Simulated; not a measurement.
# Angle-resolved view of monolayer MgCr2S4, part 4 of 4

How far below the vacuum do the levels of monolayer MgCr2S4 lie, and where along the normal do they sit?

DFT, LDA, plane-wave PAW, default files, scalar-relativistic.

So far. Step 2 (The crystal that the slab is cut from): This run is spin-polarised, with a net moment of 6.00 μB a cell. Step 4 (Bands by layer): The largest force component on a free atom is 0.136 eV/Å. The relaxation held a dispersion term that this run leaves out, so the two needn't agree; the term doesn't enter the levels. At the Fermi level the DOS is 0.00 states/eV a cell, a small value.

## (5) Other settings

This step: DFT, LDA, plane-wave PAW, default files, scalar-relativistic; changed: scf.mixing.preconditioner = "none", accuracy = "low", scf.occupations.method = "tetrahedron_uncorrected".

Other settings are tried.

Contents of input.yaml:

```yaml
crystal:
  lattice:
    - [3.5081081601, 0.0, 0.0]
    - [-1.7540540801, 3.0381107859, 0.0]
    - [0.0, 0.0, 23.6581088513]
  atoms:
    - { symbol: S, position: [0.6666666667, 0.3333333333, 0.6715035001] }
    - { symbol: Cr, position: [0.0, 0.0, 0.6243124252], spin: 3.0 }
    - { symbol: S, position: [0.3333333333, 0.6666666667, 0.563692184] }
    - { symbol: Mg, position: [0.0, 0.0, 0.5] }
    - { symbol: S, position: [0.6666666667, 0.3333333333, 0.436307816] }
    - { symbol: Cr, position: [0.0, 0.0, 0.3756875748], spin: 3.0 }
    - { symbol: S, position: [0.3333333333, 0.6666666667, 0.3284964999] }
magnetization:
  spin_polarized: true
kpoints:
  mp_grid: { grid: [12, 12, 1] }
scf:
  occupations: { method: tetrahedron_uncorrected }
  n_extra_bands: 8
  mixing: { preconditioner: none }
hamiltonian:
  xc: lda
  pseudopotentials: { kind: paw }
output:
  forces: true
  write_potential: true
  volumetric_format: []
  dos:
    projected: true
    de: 0.05
    e_range: [-30, 12]
    method: { smearing: { sigma: 0.12, scheme: gaussian } }
accuracy: low
```

Command:

```
> dft run input.yaml --threads 4 --pin off --max-ram 8192MiB --backend cpu --events-out ev --progress --plain --runs-dir out
```

Numbers of over 12 decimals in the logs are rounded to 6 here.

Log:

```text
[...]
Crystal: 7 atoms, lattice volume = 252.149 Å³
Basis set: ecut = 420 eV, 4897 PW (Γ)
Bands: 39, of which v1, the nominal top of the filled ones, is band 31 counted from 1 (30 counted from 0)
Symmetry: 12 space group operations
[...]
k-points: 19 of 144
[...]
Starting moments: Σ|m| = 6 μB on 2 of 7 sites
[...]
SCF iter   1: F=—  HF=-12035.429330 eV  |F-HF|=—  |Δ(HF+E_count)|=         —  Δρ=6.69e-2 (↑6.69e-2 ↓2.74e-2)  dr2=2.52e1  dr2_m=1.51e0  M=5.850 μB ∫|m|=5.950 μB  β_m=0.30  ethr=3.10e-3  ⟨swp⟩=11.4  Hψ=7873  notcnv=0
[...]
SCF iter   7: F=—  HF=-12031.173080 eV  |F-HF|=—  |Δ(HF+E_count)|=   2.67e-3  Δρ=3.85e-4 (↑3.85e-4 ↓2.59e-4)  dr2=1.89e-3  dr2_m=8.12e-5  M=6.000 μB ∫|m|=6.425 μB  β_m=0.30  ethr=7.49e-5  ⟨swp⟩=2.1  Hψ=2010  notcnv=0  defer=42
[...]
spin-set hold released at iteration 7 (site moments contracting): the magnetisation degrees of freedom join the quasi-Newton model from the next iteration; the mixer history was flushed
SCF iter   8: F=—  HF=-12031.177624 eV  |F-HF|=—  |Δ(HF+E_count)|=   4.54e-3  Δρ=3.55e-4 (↑3.55e-4 ↓2.82e-4)  dr2=3.87e-3  dr2_m=2.18e-5  M=6.000 μB ∫|m|=6.429 μB  β_m=0.41  ethr=3.05e-6  ⟨swp⟩=3.3  Hψ=2623  notcnv=0  defer=42
[...]
SCF iter  17: F=-12031.181488 eV  HF=-12031.181488 eV  |F-HF|=1.26e-8  |Δ(HF+E_count)|=   1.98e-9  Δρ=8.27e-7 (↑8.27e-7 ↓5.36e-7)  dr2=1.29e-8  dr2_m=7.71e-11  M=6.000 μB ∫|m|=6.420 μB  ethr=1.49e-12  ⟨swp⟩=6.0  Hψ=9456  notcnv=0
SCF 1 converged in 17 iterations: F = -12031.181488 eV  dr2 = 1.29e-8
[...]
SCF converged after 17 iterations
an eigenvalue changed by more than its tolerance at an iteration that met the thresholds in force, so the SCF went on 2 times, its first undamped step at iteration 16: the last check found none over its tolerance
Magnetization: 6.0000 μB (34.0000 up, 28.0000 down)
Absolute magnetization: 6.4195 μB (∫|ρ↑−ρ↓|, with the PAW one-centre terms)
[...]
Per-site moments (μB) at R_I (Å): [(-0.042552, 0.954003), (2.565755, 0.954003), (0.030442, 1.023722), (0.00662585, 1.041334), (0.030442, 1.023722), (2.565755, 0.954003), (-0.042552, 0.954003)]
Free energy (F): -12031.181488 eV
[...]
Internal energy: -12031.181488 eV  (E = F + TS)
E sigma→0 (E₀):  -12031.181488 eV
Fermi energy:    0.996748 eV
[...]
--- Forces (eV/Å), atoms counted from 1 ---
  atom   1  S      0.00000000    -0.00000000     0.13633885
  atom   2  Cr     0.00000000    -0.00000000     0.06617282
  atom   3  S     -0.00000000    -0.00000000     0.05223171
  atom   4  Mg     0.00000000    -0.00000000     0.00000000
  atom   5  S      0.00000000     0.00000000    -0.05223171
  atom   6  Cr    -0.00000000     0.00000000    -0.06617282
  atom   7  S      0.00000000     0.00000000    -0.13633885
  max |Σ_I F_I| component: 3.01e-17 eV/Å
--- Band table (eV; the first three rows and the last of 38) ---
  k-point 0 ↑: bands = [... 27 lower, -0.4718, -0.2282, -0.2282, -0.0417, -0.0417, 0.6943, 0.7068, 3.2150, ... 4 higher]
  k-point 1 ↑: bands = [... 27 lower, -0.4726, -0.1368, -0.0055, 0.0000, 0.1439, 0.8518, 0.8862, 2.8590, ... 4 higher]
  k-point 2 ↑: bands = [... 27 lower, -0.5967, -0.1678, 0.2116, 0.2165, 0.3547, 0.9387, 0.9967, 2.3534, ... 4 higher]
  k-point 18 ↓: bands = [... 27 lower, -0.9670, 2.1945, 2.2241, 2.3201, 2.3201, 2.8751, 2.8751, 3.3765, ... 4 higher]
```

It took 10 s on 4 threads of Arm Neoverse V2, shared host; peak memory 0.73 GiB; 39 s of CPU time.

Residual by cycle:

cycle, log10 residual and a bar from the least value:
```
        1        1.4 #############################
        2        1.7 ##############################
        4        0.0 #########################
        5       -1.3 ######################
        7       -2.7 ##################
        8       -2.4 ###################
       10       -4.5 #############
       11       -4.2 #############
       13       -6.7 ######
       14       -7.7 ####
       16       -9.0 
       17       -7.9 ###
```

The run finished with changed settings (scf.mixing.preconditioner = "none", accuracy = "low", scf.occupations.width = null and scf.occupations.method = "tetrahedron_uncorrected"); it serves as a test.

The two runs compared:

```tsv
quantity	this run	sound run	difference
free energy (eV)	-12031.18	-12031.18	1.1e-8
energy at zero smearing (eV)	-12031.18	-12031.18	8.8e-9
Fermi energy (eV)	0.99675	1.3311	-0.334
magnetization (μB)	6.0000	6.0000	9.9e-9
absolute magnetization (μB)	6.4195	6.4195	7.7e-7
```

## (6) Results

| Quantity | Value |
| --- | --- |
| work function | 5.74 eV |

**Reading.** The Fermi level of monolayer MgCr2S4 lies 5.74 eV below the vacuum. The scalar-relativistic gap is 0.16 eV wider than in the crystal as given, the usual direction, since the bands that disperse along the stacking narrow in few sheets; relaxation of the sheet may add to it. At 21.2 eV the valence spectrum has its highest listed peaks within 10.8 eV at 1.2 eV (Cr 3d), 2.9 eV (S 3p), 3.5 eV (S 3p), 4.1 eV (S 3p) and 5.0 eV (S 3p). At 1486.7 eV the valence spectrum has its highest listed peaks within 13 eV at 1.2 eV (Cr 3d), 2.9 eV (S 3p), 3.5 eV (S 3p), 5.0 eV (S 3p) and 12.6 eV (S 3s). The shell named is the one with most of the intensity, cross sections included, not always the one with most states there. In the main run, from 1486.7 eV towards hard X-rays the S 3s share grows by 26 points, as its cross section falls more slowly with photon energy than those of the shells it gains on. The state is magnetic, reached from one typed start. The structure comes from a computed Materials Project entry, not from a measurement. The in-plane lattice is the parent's, not this functional's own, and band edges are sensitive to such strain. Where the gap is narrow, the read-outs count from the Fermi level, which lies inside the gap. The metal moments are parallel here, while many such compounds order antiferromagnetically, which changes gaps and band edges.

[Logs are printed without paths, hosts, clocks, repeated set-up lines and the standing remarks that a program may print on its own settings, such as how far it seeks lower states.]

[Hosts, paths, dates, database ids (printed as entryN), source tags and the programs' standing remarks are cut or masked in the printed files.]

[Maps of the electrostatic potential energy from the program leave out the sawtooth potential of an applied field or a dipole correction, so their vacuum need not be flat; work functions include it.]
